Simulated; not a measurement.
# Dielectric response of CaF2 (111) films

How well do thin fluorite CaF2 (111) films screen a perpendicular field?

Program: an electronic-structure code. Level of theory: plane-wave DFT, PBE, built-in PAW, in the first sound run; inputs show where later runs differ. Results are calculated unless marked as measured.

**Measured values to reproduce.**

For CaF2, fluorite (Bridgman-grown crystal machined into a cylinder, 15 K), “Microwave characterisation of CaF2 at cryogenic temperatures using a dielectric resonator technique” (2012, arxiv:1209.0110) gives, by TE011 dielectric resonator: static dielectric constant (real relative permittivity at 29.25 GHz, 15 K) 6.483 ± 0.026 [Microwave value at 29.25 GHz; abstract gives 6.484 at 15 K; uncertainty dominated by …].

Most raw output is cut from this account.

### Step 1. The structure

The cell holds 6 atoms: 4 F and 2 Ca. Its edges and angles: a = 3.861 Å, b = 3.861 Å, c = 22.728 Å, α = 90.0°, β = 90.0°, γ = 120.0°. It derives from CaF2 (fluorite CaF2). Vacuum lies along c.

### Step 2. Relaxation, 6 atoms, units 2

The structure is relaxed first, because levels and dipoles at a surface follow the positions of the outer atoms.

File input.yaml:

```yaml
crystal:
  lattice:
    - [3.86080303, 0.0, 0.0]
    - [-1.93040151, 3.3435535, 0.0]
    - [0.0, 0.0, 22.7284987047]
  atoms:
    - { symbol: F, position: [0.66666667, 0.33333333, 0.3959786397] }
    - { symbol: Ca, position: [0.33333333, 0.66666667, 0.4306524265] }
    - { symbol: F, position: [0.0, 0.0, 0.4653262132] }
    - { symbol: F, position: [0.33333333, 0.66666667, 0.5346737868] }
    - { symbol: Ca, position: [0.0, 0.0, 0.5693475735] }
    - { symbol: F, position: [0.66666667, 0.33333333, 0.6040213603] }
kpoints:
  mp_grid: { grid: [12, 12, 1] }
hamiltonian:
  xc: pbe
scf:
  occupations: { method: fixed }
  convergence: { dr2_threshold: 1.0e-09 }
efield:
  axis: 3
  dipole_correction: true
  ramp_position: 0.97
  ramp_width: 0.06
relax:
  f_tol: 0.003
  max_steps: 100
output:
  write_potential: true
  write_density: true
  volumetric_format: npy
```

Command:

```console
dft run input.yaml --threads 4 --pin off --max-ram 16384MiB --backend cpu --events-out ev --progress --plain --runs-dir out
```

Wall time 11 s (4 threads of Arm Neoverse V1, shared host); peak memory 0.57 GiB; 42 s of CPU time.

Relaxation path:

| step | energy less that of the first step (eV) | largest force component (eV/Å) |
| --- | --- | --- |
| 1 | 0.0000 | 0.1706 |
| 2 | -0.0093 | 0.0660 |
| 3 | -0.0106 | 0.0024 |

The run keeps the 6 symmetry operations that it works with, so distortions that break them were not tested.

The atoms that moved most (Å):

```csv
atom,dx,dy,dz,length
F6,0.000,0.000,0.055,0.055
F1,0.000,0.000,-0.055,0.055
Ca5,0.000,0.000,0.015,0.015
Ca2,0.000,0.000,-0.015,0.015
F4,0.000,0.000,-0.014,0.014
F3,0.000,0.000,0.014,0.014
```

Final coordinates:

```xyz
6
Lattice="3.8608 0.0000 0.0000 -1.9304 3.3436 0.0000 0.0000 0.0000 22.7285" Properties=species:S:1:pos:R:3
F     1.9304    1.1145    8.9454
Ca    0.0000    2.2290    9.7729
F     0.0000    0.0000   10.5900
F     0.0000    2.2290   12.1385
Ca    0.0000    0.0000   12.9556
F     1.9304    1.1145   13.7831
```

Numbers from this step:

```yaml
gap_on_the_k_mesh: 6.617 eV
dipole_along_the_normal: 8.73e-8 e·Å
ionisation_energy_upper_face: 8.105 eV
electron_affinity_upper_face: 1.488 eV
```

Running mean over 3.152 Å of the planar mean; the ramp of the sawtooth is left out. Electron's electrostatic potential energy less the highest filled level against z:

| z (Å) | electron's electrostatic potential energy less the highest filled level (eV) |
| --- | --- |
| 3.0 | 8.10 |
| 3.5 | 8.10 |
| 4.0 | 8.10 |
| 4.5 | 8.10 |
| 5.0 | 8.10 |
| 5.5 | 8.10 |
| 6.0 | 8.09 |
| 6.5 | 8.04 |
| 7.0 | 7.68 |
| 7.5 | 6.48 |
| 8.0 | 4.67 |
| 8.5 | 2.73 |
| 9.0 | 1.00 |
| 9.5 | 0.00286 |
| 10.0 | -0.157 |
| 10.5 | -0.108 |
| 11.0 | -0.0909 |
| 11.5 | -0.0962 |
| 12.0 | -0.0937 |
| 12.5 | -0.135 |
| 13.0 | -0.134 |
| 13.5 | 0.427 |
| 14.0 | 1.88 |
| 14.5 | 3.78 |
| 15.0 | 5.70 |
| 15.5 | 7.23 |
| 16.0 | 7.96 |
| 16.5 | 8.08 |
| 17.0 | 8.10 |
| 17.5 | 8.10 |
| 18.0 | 8.10 |
| 18.5 | 8.10 |
| 19.0 | 8.10 |
| 19.5 | 8.10 |

The relaxation took 3 steps and lowered the energy by 0.011 eV; the largest force on the free atoms ends at 0.0024 eV/Å.

The gap is 6.62 eV, with the valence edge 8.10 eV and the conduction edge 1.49 eV under the upper vacuum level.

### Step 3. The relaxed film, single point, 6 atoms, units 2

The film was relaxed beforehand; a single point on the relaxed positions gives its levels and potential.

input.yaml, the sections that differ from step 2:

```yaml
crystal:
  lattice:
    - [3.8608030283, -2.9e-09, 0.0]
    - [-1.9304015116, 3.3435535029, 0.0]
    - [0.0, 0.0, 22.7284987047]
  atoms:
    - { symbol: F, position: [0.6666666667, 0.3333333333, 0.3935778194] }
    - { symbol: Ca, position: [0.3333333333, 0.6666666667, 0.4299850704] }
    - { symbol: F, position: [0.0, 0.0, 0.465935651] }
    - { symbol: F, position: [0.3333333333, 0.6666666667, 0.5340643439] }
    - { symbol: Ca, position: [0.0, 0.0, 0.5700149327] }
    - { symbol: F, position: [0.6666666667, 0.3333333333, 0.6064221826] }
output:
  eigenvalues: true
  write_potential: true
  write_density: true
  volumetric_format: npy
# kpoints, hamiltonian, scf, efield: as in step 2
# relax: removed
```

Elapsed: 5.2 s, on 4 threads; peak memory 0.57 GiB.

This step gave:

| Item | Value |
| --- | --- |
| gap on the k-mesh | 6.618 eV |
| dipole along the normal | 5.19e-7 e·Å |
| electron affinity, upper face | 1.486 eV |

Running mean over 3.152 Å of the planar mean; the ramp of the sawtooth is left out. Electron's electrostatic potential energy less the highest filled level against z:

```
z (Å)  electron's electrostatic potential energy less the highest filled level (eV)
  3.0                                                                          8.10
  3.5                                                                          8.10
  4.0                                                                          8.10
  4.5                                                                          8.10
  5.0                                                                          8.10
  5.5                                                                          8.10
  6.0                                                                          8.09
  6.5                                                                          8.04
  7.0                                                                          7.68
  7.5                                                                          6.48
  8.0                                                                          4.67
  8.5                                                                          2.73
  9.0                                                                          1.00
  9.5                                                                       0.00290
 10.0                                                                        -0.157
 10.5                                                                        -0.108
 11.0                                                                       -0.0908
 11.5                                                                       -0.0962
 12.0                                                                       -0.0937
 12.5                                                                        -0.135
 13.0                                                                        -0.134
 13.5                                                                         0.427
 14.0                                                                          1.88
 14.5                                                                          3.79
 15.0                                                                          5.70
 15.5                                                                          7.23
 16.0                                                                          7.96
 16.5                                                                          8.08
 17.0                                                                          8.10
 17.5                                                                          8.10
 18.0                                                                          8.10
 18.5                                                                          8.10
 19.0                                                                          8.10
 19.5                                                                          8.10
```

The gap is 6.62 eV, with the valence edge 8.10 eV and the conduction edge 1.49 eV under the upper vacuum level.

### Step 4. Single point, 6 atoms, units 2, field 0.05 V/Å

A sawtooth potential applies the field, turning back in the middle of the vacuum. With the dipole correction the typed value is the field outside the slab. The induced dipole is small, so the SCF threshold is tight.

input.yaml: that of step 3 with these lines changed.

```diff
@@ -18,3 +18,3 @@
   occupations: { method: fixed }
-  convergence: { dr2_threshold: 1.0e-09 }
+  convergence: { dr2_threshold: 1.0e-10 }
 efield:
@@ -24,4 +24,4 @@
   ramp_width: 0.06
+  amplitude: 0.05
 output:
-  eigenvalues: true
   write_potential: true
```

Wall time 6 s (4 threads); peak memory 0.57 GiB; 23 s of CPU time.

This step gave:

* gap on the k-mesh: 6.584 eV
* dipole along the normal: 0.01339 e·Å

The dipole is 0.0134 e·Å, and the gap on the mesh 6.584 eV.

### Step 5. Single point, 6 atoms, units 2, field -0.05 V/Å

input.yaml: that of step 4 with these lines changed.

```diff
@@ -24,3 +24,3 @@
   ramp_width: 0.06
-  amplitude: 0.05
+  amplitude: -0.05
 output:
```

Elapsed: 6 s, on 4 threads; peak memory 0.57 GiB.

The dipole is -0.0134 e·Å, and the gap on the mesh 6.584 eV.

### Step 6. Response with the atoms held, 6 atoms, units 2

This step: plane-wave DFT, PBE, built-in PAW; response to a field along the normal, atoms held.

The two fields give this film's response with the atoms held: the electronic part.

This step gave:

```
equivalent conductor thickness p/(ε₀AE) : 3.754 Å
distance between the outer atoms        : 4.838 Å
thickness                               : 6.305 Å
```

Local field over the applied field, running mean. From the potentials at -0.05 and 0.05 V/Å; running mean over 3.152 Å, taken twice. Local field over applied field against z:

```csv
z (Å),local field over applied field
4.0,1.000
4.5,0.998
5.0,0.994
5.5,0.983
6.0,0.960
6.5,0.924
7.0,0.871
7.5,0.804
8.0,0.728
8.5,0.650
9.0,0.578
9.5,0.520
10.0,0.478
10.5,0.451
11.0,0.437
11.5,0.435
12.0,0.444
12.5,0.464
13.0,0.499
13.5,0.549
14.0,0.616
14.5,0.692
15.0,0.770
15.5,0.842
16.0,0.902
16.5,0.946
17.0,0.974
17.5,0.990
18.0,0.997
18.5,0.999
```

Electrons, planar mean, per unit field. The induced electron density by z:

| z (Å) | induced electron density (e/Å³ per V/Å) |
| --- | --- |
| 3.98 | 1.6e-7 |
| 4.40 | 4.1e-7 |
| 4.83 | 1.3e-6 |
| 5.11 | 2.8e-6 |
| 5.54 | 9.0e-6 |
| 5.97 | 2.7e-5 |
| 6.39 | 7.7e-5 |
| 6.82 | 2.1e-4 |
| 7.10 | 4.0e-4 |
| 7.53 | 9.4e-4 |
| 7.95 | 0.00190 |
| 8.38 | 0.00241 |
| 8.81 | 9.3e-4 |
| 9.23 | 0.0016 |
| 9.52 | 6.2e-5 |
| 9.94 | -2.5e-5 |
| 10.37 | -0.00178 |
| 10.80 | 3.4e-4 |
| 11.22 | -1.8e-4 |
| 11.51 | 1.8e-4 |
| 11.93 | -3.4e-4 |
| 12.36 | 0.00178 |
| 12.78 | 2.5e-5 |
| 13.21 | -6.2e-5 |
| 13.49 | -0.0016 |
| 13.92 | -9.2e-4 |
| 14.35 | -0.00241 |
| 14.77 | -0.00190 |
| 15.20 | -9.4e-4 |
| 15.63 | -4.0e-4 |
| 15.91 | -2.1e-4 |
| 16.34 | -7.7e-5 |
| 16.76 | -2.7e-5 |
| 17.19 | -9.0e-6 |
| 17.61 | -2.8e-6 |
| 17.90 | -1.3e-6 |
| 18.32 | -4.1e-7 |
| 18.75 | -1.6e-7 |

By hand: between -0.05 and 0.05 V/Å the dipole changes by 0.02678 e·Å, a slope of 0.2678 e·Å²/V. A perfect conductor of thickness t has p = ε₀AEt, so t = 180.95 × 0.2678 / 12.909 = 3.75 Å (e/ε₀ = 180.95 V·Å, A in Å²).

The induced dipole is that of a conductor 3.75 Å thick.

### Step 7. Field on, atoms free, 6 atoms, field 0.05 V/Å

This step: plane-wave DFT, PBE, built-in PAW.

Now the atoms may follow the field. A weak field makes forces of meV/Å to tens of meV/Å, so the force tolerance is set well below the usual one.

input.yaml: that of step 5 with these lines changed.

```diff
@@ -24,3 +24,6 @@
   ramp_width: 0.06
-  amplitude: -0.05
+  amplitude: 0.05
+relax:
+  f_tol: 0.0006
+  max_steps: 70
 output:
```

It took 16 s on 4 threads; peak memory 0.55 GiB.

Hardly anything moved in the relaxation; the energy changed by under 0.2 meV an atom.

Numbers from this step:

```
gap on the k-mesh       : 6.611 eV
dipole along the normal : 0.02242 e·Å
```

The relaxation took 5 steps and lowered the energy by 2.3e-4 eV; the largest force on the free atoms ends at 2.1e-4 eV/Å.

The dipole is 0.0224 e·Å, and the gap on the mesh 6.611 eV.

### Step 8. Relaxing in the field, 6 atoms, field -0.05 V/Å

The opposite sign, again from the field-free geometry; the difference of the two cancels what relaxes without a field.

input.yaml: that of step 7 with these lines changed.

```diff
@@ -24,3 +24,3 @@
   ramp_width: 0.06
-  amplitude: 0.05
+  amplitude: -0.05
 relax:
```

Run time: 15 s. Hardware: 4 threads; peak memory 0.55 GiB.

Hardly anything moved in the relaxation; the energy changed by under 0.2 meV an atom.

The relaxation took 5 steps and lowered the energy by 2.3e-4 eV; the largest force on the free atoms ends at 2.1e-4 eV/Å.

The dipole is -0.0224 e·Å, and the gap on the mesh 6.611 eV.

### Step 9. Response with the atoms relaxed, 6 atoms, units 2

This step: plane-wave DFT, PBE, built-in PAW; response to a field along the normal, atoms relaxed.

The two relaxed runs give the static response.

This step gave:

| Item | Value |
| --- | --- |
| equivalent conductor thickness p/(ε₀AE) | 6.286 Å |
| distance between the outer atoms | 4.840 Å |

Local field over the applied field, running mean. From the potentials at -0.05 and 0.05 V/Å; running mean over 3.152 Å, taken twice. Local field over applied field against z:

```
z (Å)  local field over applied field
  4.0                           0.999
  4.5                           0.998
  5.0                           0.991
  5.5                           0.961
  6.0                           0.942
  6.5                           0.924
  7.0                           0.819
  7.5                           0.669
  8.0                           0.527
  8.5                           0.412
  9.0                           0.302
  9.5                           0.152
 10.0                          0.0809
 10.5                          0.0693
 11.0                          0.0763
 11.5                          0.0826
 12.0                          0.0711
 12.5                          0.0714
 13.0                           0.106
 13.5                           0.234
 14.0                           0.367
 14.5                           0.468
 15.0                           0.603
 15.5                           0.751
 16.0                           0.887
 16.5                           0.940
 17.0                           0.948
 17.5                           0.980
 18.0                           0.996
 18.5                           0.999
```

The induced dipole is that of a conductor 6.29 Å thick.

### Step 10. Relaxing the film, 9 atoms, units 3

This step: plane-wave DFT, PBE, built-in PAW.

System of this step: CaF2 (111), 3 units. The cell holds 9 atoms: 6 F and 3 Ca. Cell: a = 3.861 Å, b = 3.861 Å, c = 25.881 Å, α = 90.0°, β = 90.0°, γ = 120.0°. It derives from CaF2 (fluorite CaF2). Vacuum lies along c.

The next thickness, treated alike, so that differences show the interior and the faces cancel.

File input.yaml:

```yaml
crystal:
  lattice:
    - [3.86080303, 0.0, 0.0]
    - [-1.93040151, 3.3435535, 0.0]
    - [0.0, 0.0, 25.8808311744]
  atoms:
    - { symbol: F, position: [0.66666667, 0.33333333, 0.3477477187] }
    - { symbol: Ca, position: [0.33333333, 0.66666667, 0.378198175] }
    - { symbol: F, position: [0.0, 0.0, 0.4086486312] }
    - { symbol: F, position: [0.33333333, 0.66666667, 0.4695495437] }
    - { symbol: Ca, position: [0.0, 0.0, 0.5] }
    - { symbol: F, position: [0.66666667, 0.33333333, 0.5304504563] }
    - { symbol: F, position: [0.0, 0.0, 0.5913513688] }
    - { symbol: Ca, position: [0.66666667, 0.33333333, 0.621801825] }
    - { symbol: F, position: [0.33333333, 0.66666667, 0.6522522813] }
kpoints:
  mp_grid: { grid: [12, 12, 1] }
hamiltonian:
  xc: pbe
scf:
  occupations: { method: fixed }
  convergence: { dr2_threshold: 1.0e-09 }
efield:
  axis: 3
  dipole_correction: true
  ramp_position: 0.97
  ramp_width: 0.06
relax:
  f_tol: 0.003
  max_steps: 100
output:
  write_potential: true
  write_density: true
  volumetric_format: npy
```

Wall time 26 s (4 threads); peak memory 0.73 GiB; 1.7 min of CPU time.

The steps of the relaxation:

| step | energy less that of the first step (eV) | largest force component (eV/Å) |
| --- | --- | --- |
| 1 | 0.0000 | 0.1692 |
| 2 | -0.0127 | 0.0634 |
| 3 | -0.0143 | 0.0195 |
| 4 | -0.0145 | 0.0080 |
| 5 | -0.0145 | 0.0011 |

The run keeps the 6 symmetry operations that it works with, so distortions that break them were not tested.

The atoms that moved most (Å):

```csv
atom,dx,dy,dz,length
F1,0.000,0.000,-0.087,0.087
F9,0.000,0.000,0.087,0.087
Ca8,0.000,0.000,0.046,0.046
Ca2,0.000,0.000,-0.046,0.046
F4,0.000,0.000,-0.026,0.026
F6,0.000,0.000,0.026,0.026
F7,0.000,0.000,0.022,0.022
F3,0.000,0.000,-0.022,0.022
```

The relaxation took 5 steps and lowered the energy by 0.014 eV; the largest force on the free atoms ends at 0.0011 eV/Å.

The gap is 6.70 eV, with the valence edge 8.13 eV and the conduction edge 1.43 eV under the upper vacuum level.

### Step 11. Single point on the relaxed film, 9 atoms, units 3

input.yaml, the sections that differ from step 10:

```yaml
crystal:
  lattice:
    - [3.8608030283, -2.9e-09, 0.0]
    - [-1.9304015116, 3.3435535029, 0.0]
    - [0.0, 0.0, 25.8808311744]
  atoms:
    - { symbol: F, position: [0.6666666667, 0.3333333333, 0.3443817084] }
    - { symbol: Ca, position: [0.3333333333, 0.6666666667, 0.3764016362] }
    - { symbol: F, position: [0.0, 0.0, 0.4077834409] }
    - { symbol: F, position: [0.3333333333, 0.6666666667, 0.4685588816] }
    - { symbol: Ca, position: [0.0, 0.0, 0.5] }
    - { symbol: F, position: [0.6666666667, 0.3333333333, 0.5314411181] }
    - { symbol: F, position: [0.0, 0.0, 0.5922165592] }
    - { symbol: Ca, position: [0.6666666667, 0.3333333333, 0.6235983641] }
    - { symbol: F, position: [0.3333333333, 0.6666666667, 0.6556182915] }
output:
  eigenvalues: true
  write_potential: true
  write_density: true
  volumetric_format: npy
  elf: true
# kpoints, hamiltonian, scf, efield: as in step 10
# relax: removed
```

Wall time 9.4 s (4 threads); peak memory 0.79 GiB.

The gap is 6.70 eV, with the valence edge 8.13 eV and the conduction edge 1.43 eV under the upper vacuum level.

### Step 12. Atoms held, 9 atoms, units 3, field 0.05 V/Å

input.yaml: that of step 11 with these lines changed.

```diff
@@ -21,3 +21,3 @@
   occupations: { method: fixed }
-  convergence: { dr2_threshold: 1.0e-09 }
+  convergence: { dr2_threshold: 1.0e-10 }
 efield:
@@ -27,4 +27,4 @@
   ramp_width: 0.06
+  amplitude: 0.05
 output:
-  eigenvalues: true
   write_potential: true
@@ -32,2 +32 @@
   volumetric_format: npy
-  elf: true
```

It took 11 s on 4 threads; peak memory 0.77 GiB.

The dipole is 0.0198 e·Å, and the gap on the mesh 6.588 eV.

### Step 13. Single point, 9 atoms, units 3, field -0.05 V/Å

input.yaml: that of step 12 with these lines changed.

```diff
@@ -27,3 +27,3 @@
   ramp_width: 0.06
-  amplitude: 0.05
+  amplitude: -0.05
 output:
```

Elapsed: 11 s, on 4 threads; peak memory 0.77 GiB; 44 s of CPU time.

The dipole is -0.0198 e·Å, and the gap on the mesh 6.588 eV.

(Part 1 of 3 ends here.)

[Logs are printed without paths, hosts, clocks, repeated set-up lines and the standing remarks that a program may print on its own settings, such as how far it seeks lower states.]

[Hosts, paths, dates, database ids (printed as entryN), source tags and the programs' standing remarks are cut or masked in the printed files.]

[Maps of the electrostatic potential energy from the program leave out the sawtooth potential of an applied field or a dipole correction, so their vacuum need not be flat; planar profiles and work functions include it.]
